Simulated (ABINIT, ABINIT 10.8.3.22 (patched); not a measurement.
## AlAs (F-43m): making up for missing bands

Wanted: gap and time of AlAs (F-43m) with truncated and completed band sums.

Method: LDA and many-body steps on it, plane waves, in ABINIT 10.8.3.22 (patched build).

## 1. Starting point

It takes space group F-43m (No. 216, cubic). The conventional cell has a = 5.661 Å, b = 5.661 Å, c = 5.661 Å, α = 90.00°, β = 90.00°, γ = 90.00°. Nearest to Al lie 4 As at 2.45 Å. As has 4 Al at 2.45 Å nearest. Farther neighbours are not listed.

The cell and positions come from the Crystallography Open Database and are kept as given unless a step says otherwise.

## 2. Empty states on the mesh, 4×4×4 mesh, 47 bands

This step: ABINIT 10.8.3.22 (patched build); DFT, LDA, plane waves, norm-conserving pseudopotentials.

The sums over transitions need many empty states on a uniform mesh; this step solves for them.

run.abi reads:

```
acell 3*1.0 Angstrom
rprim 
  0.000000000000 2.830400000000 2.830400000000
  2.830400000000 0.000000000000 2.830400000000
  2.830400000000 2.830400000000 -0.000000000000
ntypat 2
znucl 13 33
natom 2
typat 1 2
xred 
  0.000000000000 0.000000000000 0.000000000000
  0.250000000000 0.250000000000 0.250000000000
pp_dirpath "pseudos"
pseudos "Al.upf, As.upf"
ecut 34
ngkpt 4 4 4
nshiftk 1
shiftk 0 0 0
kptopt 1
chksymbreak 0
iscf -2
irdden 1
istwfk *1
nband 47
nbdbuf 4
tolwfr 1e-09
nstep 60
prtvol 0
indata_prefix "in"
outdata_prefix "out"
tmpdata_prefix "tmp"
```

On the command line:

```sh
abinit run.abi > log
```

Numbers of over 12 decimals in the logs are rounded to 6 here.

The program printed:

```text
.Version 10.8.3.22 of ABINIT. v10.8.2 released Aug 2026.

 Symmetries : space group F-4 3 m (#216); Bravais cF (face-center cubic)
[... echo of the input left out ...]
== DATASET  1 ==================================================================
-   mpi_nproc: 1, omp_nthreads: -1 (-1 if OMP is not activated)

--- !DatasetInfo
iteration_state: {dtset: 1, }
dimensions: {natom: 2, nkpt: 8, mband: 47, nsppol: 1, nspinor: 1, nspden: 1, mpw: 2914, }
cutoff_energies: {ecut:  34.0, pawecutdg:  -1.0, }
[...]
1.07847    1.08481    1.08481    1.08481    1.15177    1.15177    1.15177    1.44122
   1.46708    1.46708    1.46708    1.53602    1.53602    1.61876    1.61876    1.61876
   1.63257    1.63257    1.63986    1.63986    1.63986    1.65473    1.68713
 prteigrs : prtvol=0 or 1, do not print more k-points.

== END DATASET(S) ==============================================================
================================================================================

 -outvars: echo values of variables after computation  --------
            nband          47
             nkpt           8
          spgroup         216
 [... the other variables as echoed above ...]

 Calculation completed.
```

The job ended after 39 s (1 MPI rank of Arm Neoverse N1, shared host; peak memory 0.07 GiB).

This step gave:

- gap: 1.351 eV
- k of the valence top: 0, 0, 0
- k of the conduction bottom: 0.5, 0.5, 0
- least direct gap: 1.835 eV
- k points computed: 8
- lowest point of the top converged band, above the valence top: 38.87 eV

On this mesh the gap is 1.351 eV.

The density comes from a self-consistent run that is not shown.

## 3. Screening, 4×4×4 mesh, 43 bands, screening to 122.5 eV

The RPA dielectric matrix is built and inverted for each q.

This step: RPA screening on LDA, plane waves, norm-conserving pseudopotentials.

run.abi, as its differences from that of step 2:

```diff
@@ -20,10 +20,11 @@
 chksymbreak 0
-iscf -2
-irdden 1
 istwfk *1
-nband 47
-nbdbuf 4
-tolwfr 1e-09
-nstep 60
-prtvol 0
+occopt 1
+irdwfk 1
+optdriver 3
+nband 43
+ecuteps 4.5
+inclvkb 2
+awtr 1
+symchi 1
 indata_prefix "in"
```

On the command line:

```sh
abinit run.abi > log
```

The program printed:

```text
.Version 10.8.3.22 of ABINIT. v10.8.2 released Aug 2026.

 Symmetries : space group F-4 3 m (#216); Bravais cF (face-center cubic)
[... echo of the input left out ...]
== DATASET  1 ==================================================================
-   mpi_nproc: 1, omp_nthreads: -1 (-1 if OMP is not activated)

--- !DatasetInfo
iteration_state: {dtset: 1, }
dimensions: {natom: 2, nkpt: 8, mband: 43, nsppol: 1, nspinor: 1, nspden: 1, mpw: 2914, }
cutoff_energies: {ecut:  34.0, pawecutdg:  -1.0, }
electrons: {nelect:   1.80000000E+01, charge:   0.00000000E+00, occopt:   1.00000000E+00, tsmear:   1.00000000E-02, }

 SCREENING: Calculation of the susceptibility and dielectric matrices

 Based on a program developped by R.W. Godby, V. Olevano, G. Onida, and L. Reining.
 Incorporated in ABINIT by V. Olevano, G.-M. Rignanese, and M. Torrent.
.Using double precision arithmetic ; gwpc =  8

[... cell and pseudopotentials left out ...]
--------------------------------------------------------------------------------

 ==== K-mesh for the wavefunctions ====
 Number of points in the irreducible wedge :     8
[... list of points left out ...]
 Together with 24 symmetry operations and time-reversal symmetry
 yields    64 points in the full Brillouin Zone.

 ==== Q-mesh for the screening function ====
 Number of points in the irreducible wedge :     8
[... list of points left out ...]
 Together with 24 symmetry operations and time-reversal symmetry
 yields    64 points in the full Brillouin Zone.

 setmesh: FFT mesh size selected  =    27x   27x   27
          total number of points  =        19683

 vcoul_init : cutoff-mode = AUXILIARY_FUNCTION
 q-points for optical limit:   1
     1)      0.000010    0.000020    0.000030

- screening: taking advantage of time-reversal symmetry
- Maximum band index for partially occupied states nbvw = 9
- Remaining bands to be divided among processors   nbcw = 34
- Number of bands treated by each node ~34

 Number of electrons calculated from density =   18.0000; Expected =   18.0000
 average of density, n =  0.058817
 r_s =    1.5952
 omega_plasma =   23.3941 [eV]

 calculating chi0 at frequencies [eV] :
  1    0.000000E+00    0.000000E+00
  2    0.000000E+00    2.339413E+01

--------------------------------------------------------------------------------
  q-point number  1        q = ( 0.000000, 0.000000, 0.000000) [r.l.u.]
--------------------------------------------------------------------------------
[... chi0 elements left out ...]
 For q-point:  0.000010 0.000020 0.000030
  dielectric constant =  15.6332
  dielectric constant without local fields =  17.5370

  Average fulfillment of the sum rule on Im[epsilon] for q-point    1 :     40.33  [%]
[... wings left out ...]
  q-point number  2        q = ( 0.250000, 0.000000, 0.000000) [r.l.u.]
--------------------------------------------------------------------------------
[... chi0 elements left out ...]
  Average fulfillment of the sum rule on Im[epsilon] for q-point    2 :     50.44  [%]

 [... 6 further q-points ...]
```

Wall time 34 s (1 MPI rank); peak memory 0.19 GiB.

This step gave:

| Property | Result |
| --- | --- |
| ε∞ with local fields, on this mesh, along the program's q direction | 15.63 |
| the same without local fields | 17.54 |
| plasma frequency | 23.39 eV |
| plane waves in the screening matrix | 137 |

Local fields lower ε∞ by 11 %. On a Γ-centred mesh this coarse the value itself is usually too large, while a short band sum pulls it down.

## 4. 43 bands

The self-energy is evaluated for the states that the input lists, and the levels follow from it, in one-shot runs by the linearised quasiparticle equation.

This step: G0W0 on LDA, plane waves, norm-conserving pseudopotentials.

run.abi, as its differences from that of step 3:

```diff
@@ -23,8 +23,17 @@
 irdwfk 1
-optdriver 3
+optdriver 4
 nband 43
+gwcalctyp 0
+ecutsigx 34
+symsigma 1
+nkptgw 2
+kptgw 
+  0.0000000000 0.0000000000 0.0000000000
+  0.5000000000 0.5000000000 0.0000000000
+bdgw 
+  7 13
+  8 11
 ecuteps 4.5
-inclvkb 2
-awtr 1
-symchi 1
+irdscr 1
+ppmodel 1
 indata_prefix "in"
```

On the command line:

```sh
abinit run.abi > log
```

The program printed:

```text
.Version 10.8.3.22 of ABINIT. v10.8.2 released Aug 2026.

 Symmetries : space group F-4 3 m (#216); Bravais cF (face-center cubic)
[... echo of the input left out ...]
== DATASET  1 ==================================================================
-   mpi_nproc: 1, omp_nthreads: -1 (-1 if OMP is not activated)

--- !DatasetInfo
iteration_state: {dtset: 1, }
dimensions: {natom: 2, nkpt: 8, mband: 43, nsppol: 1, nspinor: 1, nspden: 1, mpw: 2914, }
cutoff_energies: {ecut:  34.0, pawecutdg:  -1.0, }
electrons: {nelect:   1.80000000E+01, charge:   0.00000000E+00, occopt:   1.00000000E+00, tsmear:   1.00000000E-02, }

 SIGMA: Calculation of the GW corrections

 Based on a program developped by R.W. Godby, V. Olevano, G. Onida, and L. Reining.
 Incorporated in ABINIT by V. Olevano, G.-M. Rignanese, and M. Torrent.
.Using double precision arithmetic ; gwpc =  8

[... cell and pseudopotentials left out ...]
--------------------------------------------------------------------------------

 ==== K-mesh for the wavefunctions ====
 Number of points in the irreducible wedge :     8
[... list of points left out ...]
 Together with 24 symmetry operations and time-reversal symmetry
 yields    64 points in the full Brillouin Zone.

 ==== Q-mesh for screening function ====
 Number of points in the irreducible wedge :     8
[... list of points left out ...]
 Together with 24 symmetry operations and time-reversal symmetry
 yields    64 points in the full Brillouin Zone.

 vcoul_init : cutoff-mode = AUXILIARY_FUNCTION
 q-points for optical limit:   1
     1)      0.000010    0.000020    0.000030
 setmesh: FFT mesh size selected  =    40x   40x   40
          total number of points  =        64000

 Number of electrons calculated from density =   18.0000; Expected =   18.0000
 average of density, n =  0.058817
 r_s =    1.5952
 omega_plasma =   23.3941 [eV]

 === KS Band Gaps ===
  >>>> For spin  1
   Minimum direct gap =   1.8347 [eV], located at k-point      :   0.0000  0.0000  0.0000
   Fundamental gap    =   1.3509 [eV], Top of valence bands at :   0.0000  0.0000  0.0000
                                       Bottom of conduction at :   0.5000  0.5000  0.0000
 SIGMA fundamental parameters:
 PLASMON POLE MODEL  1
 number of plane-waves for SigmaX                 2891
 number of plane-waves for SigmaC and W            137
 number of plane-waves for wavefunctions          2891
 number of bands                                    43
 number of independent spin polarizations            1
 number of spinorial components                      1
 number of k-points in IBZ                           8
 number of q-points in IBZ                           8
 number of symmetry operations                      24
 number of k-points in BZ                           64
 number of q-points in BZ                           64
 number of frequencies for dSigma/dE                 9
 frequency step for dSigma/dE [eV]                0.25
 number of omega for Sigma on real axis              0
 max omega for Sigma on real axis  [eV]           0.00
 zcut for avoiding poles [eV]                     0.10

 EPSILON^-1 parameters (SCR file):
 dimension of the eps^-1 matrix on file            137
 dimension of the eps^-1 matrix used               137
 number of plane-waves for wavefunctions          2891
 number of bands                                    43
 number of q-points in IBZ                           8
 number of frequencies                               2
 number of real frequencies                          1
 number of imag frequencies                          1

 matrix elements of self-energy operator (all in [eV])

 Perturbative Calculation

--- !SelfEnergy_ee
iteration_state: {dtset: 1, }
kpoint     : [   0.000,    0.000,    0.000, ]
spin       : 1
KS_gap     :    1.835
QP_gap     :    2.886
Delta_QP_KS:    1.051
data: !SigmaeeData |
     Band     E0 <VxcDFT>   SigX SigC(E0)      Z dSigC/dE  Sig(E)    E-E0       E
        7   3.709 -12.770 -15.317   1.892   0.784  -0.276 -13.283  -0.513   3.196
        8   3.709 -12.770 -15.317   1.892   0.784  -0.276 -13.283  -0.513   3.196
        9   3.709 -12.770 -15.317   1.892   0.784  -0.276 -13.283  -0.513   3.196
       10   5.544 -11.842  -7.656  -3.507   0.792  -0.263 -11.304   0.538   6.081
       11   7.973  -9.499  -4.835  -4.045   0.785  -0.274  -9.013   0.486   8.459
       12   7.973  -9.499  -4.835  -4.045   0.785  -0.274  -9.013   0.486   8.459
       13   7.973  -9.499  -4.835  -4.045   0.785  -0.274  -9.013   0.486   8.459

--- !SelfEnergy_ee
iteration_state: {dtset: 1, }
kpoint     : [   0.500,    0.500,    0.000, ]
spin       : 1
KS_gap     :    3.523
QP_gap     :    4.505
Delta_QP_KS:    0.982
data: !SigmaeeData |
     Band     E0 <VxcDFT>   SigX SigC(E0)      Z dSigC/dE  Sig(E)    E-E0       E
        8   1.536 -11.442 -14.619   2.360   0.770  -0.299 -12.071  -0.629   0.907
        9   1.536 -11.442 -14.619   2.360   0.770  -0.299 -12.071  -0.629   0.907
       10   5.060  -8.534  -4.576  -3.517   0.801  -0.249  -8.181   0.353   5.413
       11   5.922  -9.156  -5.076  -3.504   0.798  -0.253  -8.696   0.460   6.382

== END DATASET(S) ==============================================================
================================================================================

 -outvars: echo values of variables after computation  --------
           etotal      0.0000000000E+00
            nband          43
             nkpt           8
          spgroup         216
 [... the other variables as echoed above ...]

 Calculation completed.
```

The job ended after 13 s (1 MPI rank; peak memory 0.19 GiB).

Numbers from this step:

* G0W0 gap on the points computed: 2.217 eV
* starting gap on the mesh: 1.351 eV
* k of the valence top: 0, 0, 0
* k of the conduction bottom: 0.5, 0.5, 0
* Z at the valence top: 0.784
* Z at the conduction bottom: 0.801
* least direct G0W0 gap on the computed points: 2.885 eV

The gap on the mesh goes from 1.35 eV to 2.22 eV, a correction of +0.87 eV.

## 5. Screening, 4×4×4 mesh, 17 bands, screening to 122.5 eV

This step: RPA screening on LDA, plane waves, norm-conserving pseudopotentials.

run.abi, as its differences from that of step 4:

```diff
@@ -23,17 +23,8 @@
 irdwfk 1
-optdriver 4
-nband 43
-gwcalctyp 0
-ecutsigx 34
-symsigma 1
-nkptgw 2
-kptgw 
-  0.0000000000 0.0000000000 0.0000000000
-  0.5000000000 0.5000000000 0.0000000000
-bdgw 
-  7 13
-  8 11
+optdriver 3
+nband 17
 ecuteps 4.5
-irdscr 1
-ppmodel 1
+inclvkb 2
+awtr 1
+symchi 1
 indata_prefix "in"
```

On the command line:

```sh
abinit run.abi > log
```

The program printed:

```text
.Version 10.8.3.22 of ABINIT. v10.8.2 released Aug 2026.

 Symmetries : space group F-4 3 m (#216); Bravais cF (face-center cubic)
[... echo of the input left out ...]
== DATASET  1 ==================================================================
-   mpi_nproc: 1, omp_nthreads: -1 (-1 if OMP is not activated)

--- !DatasetInfo
iteration_state: {dtset: 1, }
dimensions: {natom: 2, nkpt: 8, mband: 17, nsppol: 1, nspinor: 1, nspden: 1, mpw: 2914, }
cutoff_energies: {ecut:  34.0, pawecutdg:  -1.0, }
electrons: {nelect:   1.80000000E+01, charge:   0.00000000E+00, occopt:   1.00000000E+00, tsmear:   1.00000000E-02, }

 SCREENING: Calculation of the susceptibility and dielectric matrices

 Based on a program developped by R.W. Godby, V. Olevano, G. Onida, and L. Reining.
 Incorporated in ABINIT by V. Olevano, G.-M. Rignanese, and M. Torrent.
.Using double precision arithmetic ; gwpc =  8

[... cell and pseudopotentials left out ...]
--------------------------------------------------------------------------------

 ==== K-mesh for the wavefunctions ====
 Number of points in the irreducible wedge :     8
[... list of points left out ...]
 Together with 24 symmetry operations and time-reversal symmetry
 yields    64 points in the full Brillouin Zone.

 ==== Q-mesh for the screening function ====
 Number of points in the irreducible wedge :     8
[... list of points left out ...]
 Together with 24 symmetry operations and time-reversal symmetry
 yields    64 points in the full Brillouin Zone.

 setmesh: FFT mesh size selected  =    27x   27x   27
          total number of points  =        19683

 vcoul_init : cutoff-mode = AUXILIARY_FUNCTION
 q-points for optical limit:   1
     1)      0.000010    0.000020    0.000030

- screening: taking advantage of time-reversal symmetry
- Maximum band index for partially occupied states nbvw = 9
- Remaining bands to be divided among processors   nbcw = 8
- Number of bands treated by each node ~8

 Number of electrons calculated from density =   18.0000; Expected =   18.0000
 average of density, n =  0.058817
 r_s =    1.5952
 omega_plasma =   23.3941 [eV]

 calculating chi0 at frequencies [eV] :
  1    0.000000E+00    0.000000E+00
  2    0.000000E+00    2.339413E+01

--------------------------------------------------------------------------------
  q-point number  1        q = ( 0.000000, 0.000000, 0.000000) [r.l.u.]
--------------------------------------------------------------------------------
[... chi0 elements left out ...]
 For q-point:  0.000010 0.000020 0.000030
  dielectric constant =  15.5030
  dielectric constant without local fields =  17.4838

  Average fulfillment of the sum rule on Im[epsilon] for q-point    1 :     12.13  [%]
[... wings left out ...]
  q-point number  2        q = ( 0.250000, 0.000000, 0.000000) [r.l.u.]
--------------------------------------------------------------------------------
[... chi0 elements left out ...]
  Average fulfillment of the sum rule on Im[epsilon] for q-point    2 :     35.08  [%]

 [... 6 further q-points ...]
```

Run time: 11 s. Hardware: 1 MPI rank; peak memory 0.14 GiB.

Numbers from this step:

```yaml
eps_infinity_with_local_fields_on_this_mesh_along_the_program_s_q_direction: 15.50
the_same_without_local_fields: 17.48
plasma_frequency: 23.39 eV
plane_waves_in_the_screening_matrix: 137
```

[end of part 1 of 2]

[Paths, hosts, dates, memory and timing lines, banners, echoed tables and standing remarks are left out of the program output.]

[Logs are printed without paths, hosts, clocks, repeated set-up lines and the standing remarks that a program may print on its own settings, such as how far it seeks lower states.]

[Runs of the session that timed out or met a known fault of the program may be left out.]

[Hosts, paths, dates, database ids (printed as entryN), source tags and the programs' standing remarks are cut or masked in the printed files.]

[G0W0 gaps are taken among the corrected bands and points alone; a level outside them can change the order at an edge.]

[Where the unnamed code stands beside ABINIT at settings called matched, ABINIT's density can come from a denser mesh and the files from another edition; pairs whose starting gaps differed by over 0.03 eV were left out, so agreement reads better than it is.]
